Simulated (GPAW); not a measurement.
### Optical response of TlCl

Symmetry: Pm-3m, No. 221, cubic system. Conventional cell: a = 3.834 Å, b = 3.834 Å, c = 3.834 Å, α = 90.00°, β = 90.00°, γ = 90.00°. Nearest to Tl lie 8 Cl at 3.32 Å. Nearest to Cl lie 8 Tl at 3.32 Å. Farther neighbours and most contacts between anions are not listed.

```xyz
2
Lattice="3.8340 0.0000 0.0000 0.0000 3.8340 0.0000 0.0000 0.0000 3.8340" Properties=species:S:1:pos:R:3 pbc="T T T"
Tl    0.0000    0.0000    0.0000
Cl    1.9170    1.9170    1.9170
```

```
method                                                                                           : DFT, PBE, plane-wave PAW (GPAW data sets), scalar-relativistic, RPA, optical limit
program                                                                                          : GPAW 26.7.0
settings                                                                                         : response mesh 9×9×9, line width 0.15 eV, local field cutoff 50 eV, cutoff 500 eV, RPA kernel
cost                                                                                             : 1 run, 6 s in all on 1 thread of Arm Neoverse V1, shared host (the runs of this entry)
notes                                                                                            : The database entry behind the starting cell differs from later determinations by our own check (0.1 to 0.3 % short, probably kX units). Excitons and phonon-assisted transitions are missing; PBE gaps are as a rule too small, which pulls the onset down and ε∞ up, while the missing spin-orbit coupling works the other way with such heavy atoms. Distinct maxima of Im ε, read by a parabola through the highest points, lie at 2.79 eV (1.9), 5.34 eV (9.6), 7.82 eV (3.0) and 10.53 eV (1.9).
electronic dielectric constant ε∞, mean over x, y and z (by symmetry where fewer were run) (RPA) : 4.98
main peak of Im epsilon, first axis                                                              : 5.34 eV
```

At this level (PBE, RPA) TlCl has ε∞ = 4.98 and n = 2.25 at 1550 nm, and Im ε peaks at 5.3 eV. Local fields change the static value along x from 5.75 to 4.98 (-13 %).

[Machine, clock and banner lines and Python warnings are left out of the logs.]

[Logs are printed without paths, hosts, clocks, repeated set-up lines and the standing remarks that a program may print on its own settings, such as how far it seeks lower states.]

[Hosts, paths, dates, database ids (printed as entryN), source tags and the programs' standing remarks are cut or masked in the printed files.]
